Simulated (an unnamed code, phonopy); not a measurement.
Entries from a set of simulations; values are calculated unless marked as measured.

```cif
data_inpd
_symmetry_space_group_name_H-M 'Pm-3m'
_symmetry_Int_Tables_number 221
_cell_length_a 3.3051
_cell_length_b 3.3051
_cell_length_c 3.3051
_cell_angle_alpha 90.000
_cell_angle_beta 90.000
_cell_angle_gamma 90.000
_cell_volume 36.10
loop_
_atom_site_label
_atom_site_type_symbol
_atom_site_symmetry_multiplicity
_atom_site_Wyckoff_symbol
_atom_site_fract_x
_atom_site_fract_y
_atom_site_fract_z
_atom_site_occupancy
In1 In 1 a 0.00000 0.00000 0.00000 1
Pd1 Pd 1 b 0.50000 0.50000 0.50000 1
_calc_subject 'Quasi-harmonic thermodynamics of InPd (Pm-3m)'
_calc_method 'DFT PBE, scalar-relativistic, plane waves, PAW'
_calc_program 'unnamed code and phonopy 4.10.0'
_calc_settings_of_one_run 'cutoff 487.2 eV, 16×16×16 k-mesh, Methfessel-Paxton occupations, smearing width 0.2 eV, highest temperature 650 K, 2×2×2 q-mesh'
_calc_cost '6 runs, 73 min in all on 4 threads of Arm Neoverse V1, shared host (the runs of this entry)'
_calc_notes 'The program’s warnings: thermal expansion settings. C_P at room temperature is 105 % of the classical 3R an atom; C_V is 99 %, and the rest is expansion work. In this metal the study includes the electrons’ free energy, which adds a term that grows with temperature, so the heat capacities need not level off at 3R.'
_calc_settings_of_these_figures 'PBE, 487.2 eV, k 16×16×16, q 2×2×2'
_calc_volume_expansion_coefficient_at_298_k '66.86 1e-6/K'
_calc_c_p_at_298_k '26.17 J/mol-atom/K'
_calc_entropy_at_298_k '47.28 J/mol-atom/K'
_calc_isothermal_bulk_modulus_at_298_k '96.06 GPa'
_calc_grueneisen_parameter_at_298_k '2.874'
_calc_volume_at_298_k '18.39 Å³/atom'
_calc_principal_linear_expansion_coefficients_at_298_k '22.29, 22.29, 22.29 1e-6/K'
```

[Logs are printed without paths, hosts, clocks, repeated set-up lines and the standing remarks that a program may print on its own settings, such as how far it seeks lower states.]

[Hosts, paths, dates, database ids (printed as entryN), source tags and the programs' standing remarks are cut or masked in the printed files.]

[A step with changed settings may run another functional than the one named; its input shows which.]
